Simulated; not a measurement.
# Direct or indirect: ZnH2O2 sheet (P-3m1)

```
CELL_PARAMETERS angstrom
3.23663 0.00022 0.00000
1.61850 2.80290 0.00000
0.00000 0.00000 18.99000
ATOMIC_POSITIONS crystal
Zn 0.33330 0.33330 0.50000
O 0.00002 0.00002 0.55423
O 0.66658 0.66658 0.44577
H 0.99967 0.99967 0.60517
H 0.66693 0.66693 0.39483
```

Method: PBE, independent particles, without spin-orbit coupling, line width 0.05 eV (Gaussian). The band structure gives a fundamental gap of 2.36 eV. The spectrum of vertical transitions near the edge:

```json
{"E (eV)": "1.92", "absorbance (%), E ∥ xy": "0.00"}
{"E (eV)": "2.04", "absorbance (%), E ∥ xy": "0.00"}
{"E (eV)": "2.16", "absorbance (%), E ∥ xy": "0.00"}
{"E (eV)": "2.28", "absorbance (%), E ∥ xy": "0.00"}
{"E (eV)": "2.40", "absorbance (%), E ∥ xy": "0.03"}
{"E (eV)": "2.52", "absorbance (%), E ∥ xy": "0.09"}
{"E (eV)": "2.64", "absorbance (%), E ∥ xy": "0.14"}
{"E (eV)": "2.76", "absorbance (%), E ∥ xy": "0.19"}
{"E (eV)": "2.88", "absorbance (%), E ∥ xy": "0.23"}
{"E (eV)": "3.00", "absorbance (%), E ∥ xy": "0.26"}
{"E (eV)": "3.12", "absorbance (%), E ∥ xy": "0.54"}
{"E (eV)": "3.24", "absorbance (%), E ∥ xy": "0.87"}
{"E (eV)": "3.36", "absorbance (%), E ∥ xy": "2.03"}
{"E (eV)": "3.48", "absorbance (%), E ∥ xy": "2.20"}
{"E (eV)": "3.60", "absorbance (%), E ∥ xy": "2.03"}
{"E (eV)": "3.72", "absorbance (%), E ∥ xy": "1.87"}
{"E (eV)": "3.84", "absorbance (%), E ∥ xy": "1.71"}
{"E (eV)": "3.96", "absorbance (%), E ∥ xy": "1.59"}
{"E (eV)": "4.08", "absorbance (%), E ∥ xy": "1.48"}
{"E (eV)": "4.20", "absorbance (%), E ∥ xy": "1.37"}
{"E (eV)": "4.32", "absorbance (%), E ∥ xy": "1.30"}
```

Is the gap direct or indirect, and about where do vertical transitions set in?

Direct: the band path has its least direct gap at the fundamental one, 2.36 eV, and the curves rise from there. Lines are broadened by 0.05 eV, which spreads the edge. Along the first axis the transitions at the gap are weak, so the curve there climbs slowly.

Note: cells built here by substitution need not match a known phase.

What the underlying runs cost (PBE, ZnH2O2, 5 atoms, cutoff 420 eV), all on 4 threads of Intel Xeon 6975P-C (Granite Rapids), shared host:

| run | k-mesh | dense mesh | wall time |
| --- | --- | --- | --- |
| cell relaxation | 10×10×1 | – | 14 s |
| SCF and bands | 9×9×1 | – | 2 s |
| SCF and optical response | 9×9×1 | 14×14×1 | 12 s |

[Logs are printed without paths, hosts, clocks, repeated set-up lines and the standing remarks that a program may print on its own settings, such as how far it seeks lower states.]
